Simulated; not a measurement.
# EuFe2As2: parallel and opposed starts

A self-consistent run ends on one state, which hangs on the start. Several orders of EuFe2As2 are therefore started and their energies compared.

Calculated with an electronic-structure code; PBEsol with U = 6 eV on Eu f; plane-wave spin-polarised DFT, collinear, default PAW files, self-consistent single point.

### 1. Set-up

It takes space group Fmmm (No. 69, orthorhombic). Conventional cell: a = 5.498 Å, b = 5.555 Å, c = 12.059 Å, α = 90.00°, β = 90.00°, γ = 90.00°. Nearest to Eu lie 8 As at 3.21 to 3.23 Å. Nearest to Fe lie 4 As at 2.38 Å. Nearest to As lie 4 Fe at 2.38 Å and 4 Eu at 3.21 to 3.23 Å. Farther neighbours are not listed.

### 2. Start 1: ferro +++

A self-consistent run from these starting moments shows which magnetic state they lead to.

All moments start parallel, the simplest order.

File input.yaml:

```yaml
crystal:
  lattice:
    - [0.0, 2.7773, 6.0295]
    - [2.74915, 0.0, 6.0295]
    - [2.74915, 2.7773, 0.0]
  atoms:
    - { symbol: Eu, position: [0.0, 0.0, 0.0], spin: 7.0 }
    - { symbol: Fe, position: [0.75, 0.75, 0.75], spin: 2.8 }
    - { symbol: Fe, position: [0.25, 0.25, 0.25], spin: 2.8 }
    - { symbol: As, position: [0.3632, 0.3632, 0.6368] }
    - { symbol: As, position: [0.6368, 0.6368, 0.3632] }
magnetization:
  spin_polarized: true
kpoints:
  mp_grid: { grid: [10, 10, 10] }
hamiltonian:
  xc: pbesol
  hubbard:
    sites: [{ species: Eu, l: f, u_eff: 6.0 }]
    projectors: ortho-atomic
scf:
  occupations: { method: fermi_dirac, width: 0.1 }
  lower_state_search: "off"
checkpoint:
  write: ground.run
  compress: false
  write_wavefunctions: false
  write_every: 100000
```

Started as:

```console
dft run input.yaml --threads 4 --pin off --max-ram 8192MiB --backend cpu --events-out ev --progress --plain --runs-dir out
```

Numbers of over 12 decimals in the logs are rounded to 6 here.

What it wrote:

```text
Engine: dft, aarch64-unknown-linux-gnu
Pseudopotentials: kind: paw
Pseudopotential: Eu, paw, valence charge 17, recommended cutoff 420 eV (normal), Eu.paw
Pseudopotential: Fe, paw, valence charge 16, recommended cutoff 420 eV (normal), Fe.paw
Pseudopotential: As, paw, valence charge 15, recommended cutoff 420 eV (normal), As.paw
Functional definition: PBEsol
  exchange = pbesol_x
  correlation = pbesol_c
Crystal: 5 atoms, lattice volume = 92.073 Å³
Basis set: ecut = 420 eV, 1805 PW (Γ)
Bands: 55, of which v1, the nominal top of the filled ones, is band 40 counted from 1 (39 counted from 0)
Symmetry: 8 space group operations
Space group: Fmmm (ITA 69), of the structure as read, at distance tolerance 4.5e-5 Å
Magnetic group: BNS 69.521 (UNI 619), of the structure as read, at distance tolerance 4.5e-5 Å
k-points: 171 of 1000
Non-local potential: Eu, projectors of the file, l = 0: 3, l = 1: 2, l = 2: 2, l = 3: 3
Non-local potential: Fe, projectors of the file, l = 0: 3, l = 1: 2, l = 2: 3, l = 3: 1
Non-local potential: As, projectors of the file, l = 0: 2, l = 1: 2, l = 2: 3, l = 3: 1
PAW form: soft (Blöchl's): semilocal exchange-correlation on the pseudo side does not see the compensation charge
PAW frozen core: Eu, regenerated for the run's functional, and the local potential with it (the file was generated under x = pbe(κ = 0.804, μ = 0.219515), c = pbe(β = 0.066725))
PAW frozen core: Fe, regenerated for the run's functional, and the local potential with it (the file was generated under x = pbe(κ = 0.804, μ = 0.219515), c = pbe(β = 0.066725))
PAW frozen core: As, regenerated for the run's functional, and the local potential with it (the file was generated under x = pbe(κ = 0.804, μ = 0.219515), c = pbe(β = 0.066725))
PAW one-centre angular grid: Eu, 590 points (default); XC on 64 Gauss nodes
PAW one-centre angular grid: Fe, 590 points (default); XC on 64 Gauss nodes
PAW one-centre angular grid: As, 590 points (default); XC on 64 Gauss nodes
Initial density: superposition of atomic densities (chi_scale 0.1, normalization cell)
Starting moments: Σ|m| = 12.6 μB on 3 of 5 sites
Initial wavefunctions: pseudopotential atomic-orbital guess
Functional: x = pbesol(κ = 0.804, μ = 0.123457), c = pbesol(β = 0.046)
SCF iter   1: F=—  HF=-27188.959463 eV  |F-HF|=—  |Δ(HF+E_count)|=         —  Δρ=2.15e-1 (↑2.15e-1 ↓1.73e-1)  dr2=8.18e0  dr2_m=3.09e1  M=10.967 μB ∫|m|=11.272 μB  β_m=0.30  ethr=3.10e-3  ⟨swp⟩=5.9  Hψ=63098  notcnv=0  defer=48
preconditioner: auto → Kerker (q_TF=auto, 2.660 Å⁻¹)  [metal: Δε(μ)=0.002 eV  Ē_g=10.246 eV  σ=0.100 eV  W_gap=0.00  n_scr=32 (ndim 8)  ℏωp=24.8 eV  f_vac=0.000  D(μ)=6.20/eV (n_scr^D=62)]
spin=Collinear: Kerker preconditioning applied to the charge; magnetization (m = ρ↑ − ρ↓) channel mixes plain (no charge-response kernel on spin).
SCF iter   2: F=—  HF=-27189.661520 eV  |F-HF|=—  |Δ(HF+E_count)|=   7.02e-1  Δρ=1.49e-1 (↑1.49e-1 ↓1.15e-1)  dr2=1.81e0  dr2_m=1.44e1  M=11.381 μB ∫|m|=11.666 μB  β_m=0.30  ethr=3.10e-3  ⟨swp⟩=3.2  Hψ=35423  notcnv=0  defer=1628
SCF iter   3: F=—  HF=-27190.160984 eV  |F-HF|=—  |Δ(HF+E_count)|=   4.99e-1  Δρ=1.01e-1 (↑1.01e-1 ↓8.40e-2)  dr2=1.45e0  dr2_m=7.13e0  M=10.976 μB ∫|m|=11.326 μB  β_m=0.30  ethr=2.30e-3  ⟨swp⟩=3.2  Hψ=31073  notcnv=0  defer=1786
SCF iter   4: F=—  HF=-27190.275338 eV  |F-HF|=—  |Δ(HF+E_count)|=   1.14e-1  Δρ=6.31e-2 (↑5.53e-2 ↓6.31e-2)  dr2=2.64e-1  dr2_m=2.94e0  M=11.003 μB ∫|m|=11.359 μB  β_m=0.30  ethr=1.84e-3  ⟨swp⟩=3.2  Hψ=33484  notcnv=0  defer=1769
SCF iter   5: F=—  HF=-27190.602977 eV  |F-HF|=—  |Δ(HF+E_count)|=   3.28e-1  Δρ=6.15e-2 (↑6.15e-2 ↓4.26e-2)  dr2=3.14e-1  dr2_m=2.27e0  M=11.068 μB ∫|m|=11.433 μB  β_m=0.30  ethr=3.34e-4  ⟨swp⟩=3.7  Hψ=40046  notcnv=0  defer=1792
SCF iter   6: F=—  HF=-27190.479058 eV  |F-HF|=—  |Δ(HF+E_count)|=   1.24e-1  Δρ=3.26e-2 (↑3.07e-2 ↓3.26e-2)  dr2=1.00e-2  dr2_m=8.42e-1  M=10.975 μB ∫|m|=11.355 μB  β_m=0.30  ethr=3.34e-4  ⟨swp⟩=3.4  Hψ=36776  notcnv=0  defer=1764
SCF iter   7: F=—  HF=-27190.515948 eV  |F-HF|=—  |Δ(HF+E_count)|=   3.69e-2  Δρ=2.41e-2 (↑2.10e-2 ↓2.41e-2)  dr2=2.56e-2  dr2_m=4.27e-1  M=10.843 μB ∫|m|=11.244 μB  β_m=0.30  ethr=1.27e-5  ⟨swp⟩=2.5  Hψ=38587  notcnv=0  defer=1739
SCF iter   8: F=—  HF=-27190.534190 eV  |F-HF|=—  |Δ(HF+E_count)|=   1.82e-2  Δρ=1.75e-2 (↑1.69e-2 ↓1.75e-2)  dr2=6.12e-3  dr2_m=2.49e-1  M=10.795 μB ∫|m|=11.204 μB  β_m=0.30  ethr=1.27e-5  ⟨swp⟩=1.8  Hψ=24435  notcnv=0  defer=1725
SCF iter   9: F=—  HF=-27190.549405 eV  |F-HF|=—  |Δ(HF+E_count)|=   1.52e-2  Δρ=1.29e-2 (↑1.11e-2 ↓1.29e-2)  dr2=7.71e-3  dr2_m=1.21e-1  M=10.769 μB ∫|m|=11.179 μB  β_m=0.30  ethr=7.74e-6  ⟨swp⟩=2.0  Hψ=30959  notcnv=0  defer=1725
Mixer restart at iter 9: flushing history
spin-set hold released at iteration 9 (site moments contracting): the magnetisation degrees of freedom join the quasi-Newton model from the next iteration; the mixer history was flushed
[...]
SCF iter  28: F=—  HF=-27190.673942 eV  |F-HF|=—  |Δ(HF+E_count)|=   1.53e-6  Δρ=1.26e-4 (↑1.26e-4 ↓6.08e-5)  dr2=3.17e-5  dr2_m=1.60e-6  M=8.451 μB ∫|m|=8.735 μB  β_m=0.87  ethr=1.95e-8  ⟨swp⟩=2.5  Hψ=31606  notcnv=0  defer=1664
SCF iter  29: F=—  HF=-27190.673942 eV  |F-HF|=—  |Δ(HF+E_count)|=   9.41e-7  Δρ=2.38e-5 (↑2.38e-5 ↓1.49e-5)  dr2=4.26e-7  dr2_m=2.11e-7  M=8.445 μB ∫|m|=8.729 μB  β_m=0.94  ethr=1.95e-8  ⟨swp⟩=1.5  Hψ=19500  notcnv=0  defer=1664
SCF iter  30: F=—  HF=-27190.673943 eV  |F-HF|=—  |Δ(HF+E_count)|=   3.14e-7  Δρ=1.45e-5 (↑6.45e-6 ↓1.45e-5)  dr2=2.65e-7  dr2_m=2.69e-8  M=8.444 μB ∫|m|=8.727 μB  β_m=0.84  ethr=5.40e-10  ⟨swp⟩=2.3  Hψ=30093  notcnv=0  defer=1664
iter 31 met the thresholds in force, and the SCF goes on: an eigenvalue changes by 0.57 meV, over its tolerance of 0.50 meV (output.eigenvalues, Limitations)
SCF iter  31: F=-27190.673943 eV  HF=-27190.673943 eV  |F-HF|=1.77e-8  |Δ(HF+E_count)|=   5.21e-8  Δρ=4.37e-6 (↑2.29e-6 ↓4.37e-6)  dr2=2.13e-8  dr2_m=4.12e-9  M=8.444 μB ∫|m|=8.727 μB  β_m=0.92  ethr=1.27e-10  ⟨swp⟩=10.0  Hψ=79654  notcnv=0
iter 32 met the thresholds in force, and the SCF goes on: an eigenvalue changes by 0.53 meV, over its tolerance of 0.50 meV (output.eigenvalues, Limitations)
SCF iter  32: F=-27190.673943 eV  HF=-27190.673943 eV  |F-HF|=1.39e-8  |Δ(HF+E_count)|=   1.68e-9  Δρ=2.29e-6 (↑1.59e-6 ↓2.29e-6)  dr2=1.44e-8  dr2_m=2.39e-10  M=8.444 μB ∫|m|=8.727 μB  β_m=1.00  ethr=2.69e-11  ⟨swp⟩=1.6  Hψ=49475  notcnv=0
Mixer restart at iter 32: flushing history
SCF iter  33: F=-27190.673941 eV  HF=-27190.673943 eV  |F-HF|=1.99e-6  |Δ(HF+E_count)|=   1.49e-7  Δρ=2.67e-5 (↑1.41e-5 ↓2.67e-5)  dr2=2.05e-6  dr2_m=4.05e-8  M=8.443 μB ∫|m|=8.727 μB  β_m=1.00  ethr=1.82e-11  ⟨swp⟩=3.0  Hψ=33274  notcnv=0  κ⁻¹=1.0e0(r=1)
SCF iter  34: F=-27190.673943 eV  HF=-27190.673943 eV  |F-HF|=1.01e-9  |Δ(HF+E_count)|=   1.50e-7  Δρ=7.47e-7 (↑7.47e-7 ↓6.32e-7)  dr2=1.20e-9  dr2_m=8.73e-11  M=8.443 μB ∫|m|=8.727 μB  ethr=1.82e-11  ⟨swp⟩=1.8  Hψ=56856  notcnv=0
SCF 1 converged in 34 iterations: F = -27190.673943 eV  dr2 = 1.20e-9
  greatest PAW one-centre occupation: 1.001 electrons in one spin orbital (limit 2), on the Fe atom at site 2 (counted from 0), in its partial waves of l = 1
SCF converged after 34 iterations
an eigenvalue changed by more than its tolerance at an iteration that met the thresholds in force, so the SCF went on 2 times, its first undamped step at iteration 32: the last check found none over its tolerance
Magnetization: 8.4435 μB (43.7217 up, 35.2783 down)
Absolute magnetization: 8.7229 μB (∫|ρ↑−ρ↓|, with the PAW one-centre terms)
Spin contamination: 0.0432 ħ² per cell (⟨S²⟩ above its minimum at these occupations)
Per-site moments (μB) at R_I (Å): [(6.929509, 1.322527), (0.692162, 0.983209), (0.692162, 0.983209), (-0.046975, 0.983209), (-0.046975, 0.983209)]
Free energy (F): -27190.673943 eV
Harris-Foulkes:  -27190.673943 eV  (|F-HF|=1.01e-9)
Internal energy: -27190.509140 eV  (E = F + TS)
E sigma→0 (E₀):  -27190.591542 eV
Entropy (-TS):   -0.164802 eV (-32.960 meV/atom)
Fermi energy:    13.704654 eV
--- Per-component energies (eV) ---
  E_band       = -905.234218
  E_kinetic    = 1263.844459
  E_local      = -10754.992425  (includes V_loc(G=0)·N_el)
  E_nonlocal   = -412.496800
  E_hartree    = 5024.114094
  E_xc         = -567.486640
  E_vxc        = -663.851601  (∫ρ·V_xc dr)
  E_hubbard    = 0.216565  (on-site DFT+U / exact-exchange correction)
  E_vhub       = -20.414838  (the Hubbard potential's part of the band-sum identity)
  E_paw        = -12548.910696  (= ΣΔE_a)
  E_vpaw       = -365.552327  (= ΣTr[D̂ρ^β])
  E_aug_tail   = 0.001719  (compensation charges beyond the density's cutoff)
  E_ewald      = -9197.677509
  E_core_change = 2.878092  (= ΣΔE_core)
  E_smearing   = -0.164802  (= −TS)
  E_closure    = 0.000000  (closes the sum)
  Σ components = -27190.673943   (vs F -27190.673943, Δ=0.00e0)
Occupation matrices written to <dir>
```

The job ended after 1.9 min (4 threads of Arm Neoverse V1, shared host; peak memory 1.6 GiB; 7 min of CPU time).

Reading the cycles: dr2 is the Hartree energy of the density residual (eV), the measure of convergence; HF is the Harris–Foulkes estimate of the energy, which meets the free energy F at convergence.

Site moment by atom:

```tsv
atom	site moment (μB)
Eu1	6.93
Fe2	0.69
Fe3	0.69
As4	-0.05
As5	-0.05
```

The run ends ferromagnetic, with moments up to 6.93 μB.

### 3. Start 2: ferri ++−

Opposed moments come next; the k mesh has the same density, so that energies compare.

input.yaml, as its differences from that of step 2:

```diff
@@ -8,3 +8,3 @@
     - { symbol: Fe, position: [0.75, 0.75, 0.75], spin: 2.8 }
-    - { symbol: Fe, position: [0.25, 0.25, 0.25], spin: 2.8 }
+    - { symbol: Fe, position: [0.25, 0.25, 0.25], spin: -2.8 }
     - { symbol: As, position: [0.3632, 0.3632, 0.6368] }
@@ -28 +28,6 @@
   write_every: 100000
+output:
+  write_density: true
+  write_potential: true
+  elf: true
+  volumetric_format: npy
```

What it wrote:

```text
[...]
Crystal: 5 atoms, lattice volume = 92.073 Å³
Basis set: ecut = 420 eV, 1805 PW (Γ)
Bands: 55, of which v1, the nominal top of the filled ones, is band 40 counted from 1 (39 counted from 0)
Symmetry: 4 space group operations
[...]
k-points: 171 of 1000 (time reversal used)
[...]
Starting moments: Σ|m| = 12.6 μB on 3 of 5 sites
[...]
SCF iter   1: F=—  HF=-27189.343167 eV  |F-HF|=—  |Δ(HF+E_count)|=         —  Δρ=2.20e-1 (↑2.20e-1 ↓1.70e-1)  dr2=9.17e0  dr2_m=3.12e1  M=7.198 μB ∫|m|=11.100 μB  β_m=0.30  ethr=3.10e-3  ⟨swp⟩=5.9  Hψ=63677  notcnv=0  defer=69
[...]
SCF iter  24: F=-27190.730779 eV  HF=-27190.730779 eV  |F-HF|=1.59e-8  |Δ(HF+E_count)|=  7.28e-10  Δρ=2.98e-6 (↑2.95e-6 ↓2.98e-6)  dr2=1.76e-8  dr2_m=4.17e-9  M=7.123 μB ∫|m|=10.630 μB  ethr=1.27e-10  ⟨swp⟩=10.0  Hψ=73345  notcnv=0
SCF 1 converged in 24 iterations: F = -27190.730779 eV  dr2 = 1.76e-8
[...]
SCF converged after 24 iterations
Magnetization: 7.1231 μB (43.0616 up, 35.9384 down)
Absolute magnetization: 10.6322 μB (∫|ρ↑−ρ↓|, with the PAW one-centre terms)
[...]
Per-site moments (μB) at R_I (Å): [(6.929137, 1.322527), (1.592876, 0.983209), (-1.563757, 0.983209), (-0.016360, 0.983209), (-0.016360, 0.983209)]
Free energy (F): -27190.730779 eV
[...]
Internal energy: -27190.561749 eV  (E = F + TS)
E sigma→0 (E₀):  -27190.646264 eV
Entropy (-TS):   -0.169031 eV (-33.806 meV/atom)
Fermi energy:    13.788785 eV
[...]
--- Band table (eV; the first three rows and the last of 342) ---
  k-point 0 ↑: bands = [... 36 lower, 11.9384, 11.9437, 12.2194, 13.4472, 13.5443, 13.5453, 13.6137, 13.8345, ... 11 higher]
  k-point 1 ↑: bands = [... 36 lower, 11.9084, 11.9548, 12.2460, 13.2349, 13.4726, 13.4933, 13.6512, 13.9169, ... 11 higher]
  k-point 2 ↑: bands = [... 36 lower, 11.9049, 12.0170, 12.2883, 12.9032, 13.3289, 13.3661, 13.6470, 13.9251, ... 11 higher]
  k-point 170 ↓: bands = [... 36 lower, 13.9595, 14.4609, 15.3499, 16.1321, 16.1888, 17.1898, 18.7967, 19.0223, ... 11 higher]
Occupation matrices written to <dir>
```

Run time: 2.3 min. Hardware: 4 threads; peak memory 1.6 GiB; 8.8 min of CPU time.

Site moment by atom:

```tsv
atom	site moment (μB)
Eu1	6.93
Fe2	1.59
Fe3	-1.56
As4	-0.02
As5	-0.02
```

The run ends ferrimagnetic, with moments up to 6.93 μB, 11.4 meV an atom below the first run in free energy.

Spin density in the ac plane of the conventional cell at fractional y = 0.000, with atoms of Eu and As within 0.2 Å of it.

Ten even steps from '0' (0 e/Å³) to '9' (12 e/Å³), each cell a mean:
```
620000000000004
000000000000000
000000000000000
000000000000000
000000000000000
000000000000000
000000000000000
000000000000000
000000000000000
000000000000000
000000010000000
000000396100000
000000264000000
000000000000000
000000000000000
000000000000000
000000000000000
000000000000000
000000000000000
000000000000000
000000000000000
000000000000000
100000000000000
930000000000017
```
Columns run along a (5.5 Å), rows up along c (12.1 Å), edges of the conventional cell, whose origin can differ from the input's. Atoms in or near the plane, at fractional coordinates: Eu at (0.00, 0.00), Eu at (0.50, 0.50), As at (0.00, 0.36), As at (0.50, 0.86), As at (0.50, 0.14), As at (0.00, 0.64).

Valence density in the ac plane of the conventional cell at fractional y = 0.000, with atoms of Eu and As within 0.2 Å of it. It is the smooth field of the valence electrons, not physical close to the nuclei.

Ten steps, logarithmic in the rise over the least value, from '0' (0 e/Å³) to '9' (26 e/Å³), each cell a mean:
```
763100010000257
431001233110124
000012687410000
000013798421000
000012344211000
000111111111100
211110000001111
642100000001136
973100000001259
752100111000136
211002455310012
000014687520000
100014677520001
321001344210123
862100000000148
973100000001258
432100000001124
111110000011111
000111121111000
000012466311000
000013799520000
110012576310001
542001122100135
864100000000257
```
Columns run along a (5.5 Å), rows up along c (12.1 Å), edges of the conventional cell, whose origin can differ from the input's. Atoms in or near the plane, at fractional coordinates: Eu at (0.00, 0.00), Eu at (0.50, 0.50), As at (0.00, 0.36), As at (0.50, 0.86), As at (0.50, 0.14), As at (0.00, 0.64).

ELF in the ac plane of the conventional cell at fractional y = 0.000, with atoms of Eu and As within 0.2 Å of it. It is the smooth field of the valence electrons, not physical close to the nuclei.

Ten even steps from '0' (0.07) to '9' (0.75), each cell a mean:
```
598203566520597
873048888861158
100378534785101
002477422686310
122467656764321
333345555544333
665433222234566
467642111235775
147741000026862
578610233104885
887215999721588
442039825960134
653028957950256
888413788512688
358720011015874
247742000136862
577642211235676
554433333334455
223345666654322
112467645775321
001477412686200
320268746884013
995137888851389
289202444310695
```
Columns run along a (5.5 Å), rows up along c (12.1 Å), edges of the conventional cell, whose origin can differ from the input's. Atoms in or near the plane, at fractional coordinates: Eu at (0.00, 0.00), Eu at (0.50, 0.50), As at (0.00, 0.36), As at (0.50, 0.86), As at (0.50, 0.14), As at (0.00, 0.64).

### 4. Run 3 (antiferro q=(1/2,1/2,0) +−+−+−)

Wavevectors q are in fractions of the reciprocal vectors of the first cell as typed.

The cell is doubled to 10 atoms to hold this order.

input.yaml, the sections that differ from step 3:

```yaml
crystal:
  lattice:
    - [0.0, 5.5546, 12.059]
    - [2.74915, 2.7773, 12.059]
    - [2.74915, 2.7773, 0.0]
  atoms:
    - { symbol: Eu, position: [0.0, 0.0, 0.0], spin: 7.0 }
    - { symbol: Eu, position: [0.5, 0.0, 0.0], spin: -7.0 }
    - { symbol: Fe, position: [0.0, 0.75, 0.75], spin: 2.8 }
    - { symbol: Fe, position: [0.5, 0.75, 0.75], spin: -2.8 }
    - { symbol: Fe, position: [0.0, 0.25, 0.25], spin: 2.8 }
    - { symbol: Fe, position: [0.5, 0.25, 0.25], spin: -2.8 }
    - { symbol: As, position: [0.0, 0.3632, 0.6368] }
    - { symbol: As, position: [0.5, 0.3632, 0.6368] }
    - { symbol: As, position: [0.0, 0.6368, 0.3632] }
    - { symbol: As, position: [0.5, 0.6368, 0.3632] }
kpoints:
  mp_grid: { grid: [5, 10, 10] }
# magnetization, hamiltonian, scf, checkpoint: as in step 3
# output: removed
```

What it wrote:

```text
[...]
Crystal: 10 atoms, lattice volume = 184.146 Å³
Basis set: ecut = 420 eV, 3605 PW (Γ)
Bands: 110, of which v1, the nominal top of the filled ones, is band 79 counted from 1 (78 counted from 0)
Symmetry: 4 space group operations
[...]
k-points: 156 of 500
[...]
Starting moments: Σ|m| = 25.2 μB on 6 of 10 sites
[...]
Free energy (F): -54381.425848 eV
[...]
Internal energy: -54381.063742 eV  (E = F + TS)
E sigma→0 (E₀):  -54381.244795 eV
Entropy (-TS):   -0.362106 eV (-36.211 meV/atom)
Fermi energy:    13.760804 eV
[...]
Occupation matrices written to <dir>
[key lines of the parts left out:]
SCF converged after 19 iterations
Magnetization: 0.0000 μB (79.0000 up, 79.0000 down)
```

Run time: 2.6 min. Hardware: 4 threads; peak memory 4.4 GiB; 10 min of CPU time.

Site moment by atom:

```tsv
atom	site moment (μB)
Eu1	6.93
Eu2	-6.93
Fe3	1.53
Fe4	-1.53
Fe5	1.53
Fe6	-1.53
As7	0.02
As8	-0.02
As9	0.02
As10	-0.02
```

The run ends antiferromagnetic, with moments up to 6.93 μB, 7.80 meV an atom below the first run in free energy.

(Part 1 of 2 ends here.)

[Logs and program files are shortened in this print: banners, set-up blocks, solver, clock and traceback lines can be left out without a mark of their own.]

[Logs are printed without paths, hosts, clocks, repeated set-up lines and the standing remarks that a program may print on its own settings, such as how far it seeks lower states.]

[Hosts, paths, dates, database ids (printed as entryN), source tags and the programs' standing remarks are cut or masked in the printed files.]

[Where a cell is said to come from a database of computed structures, the database is the Materials Project.]
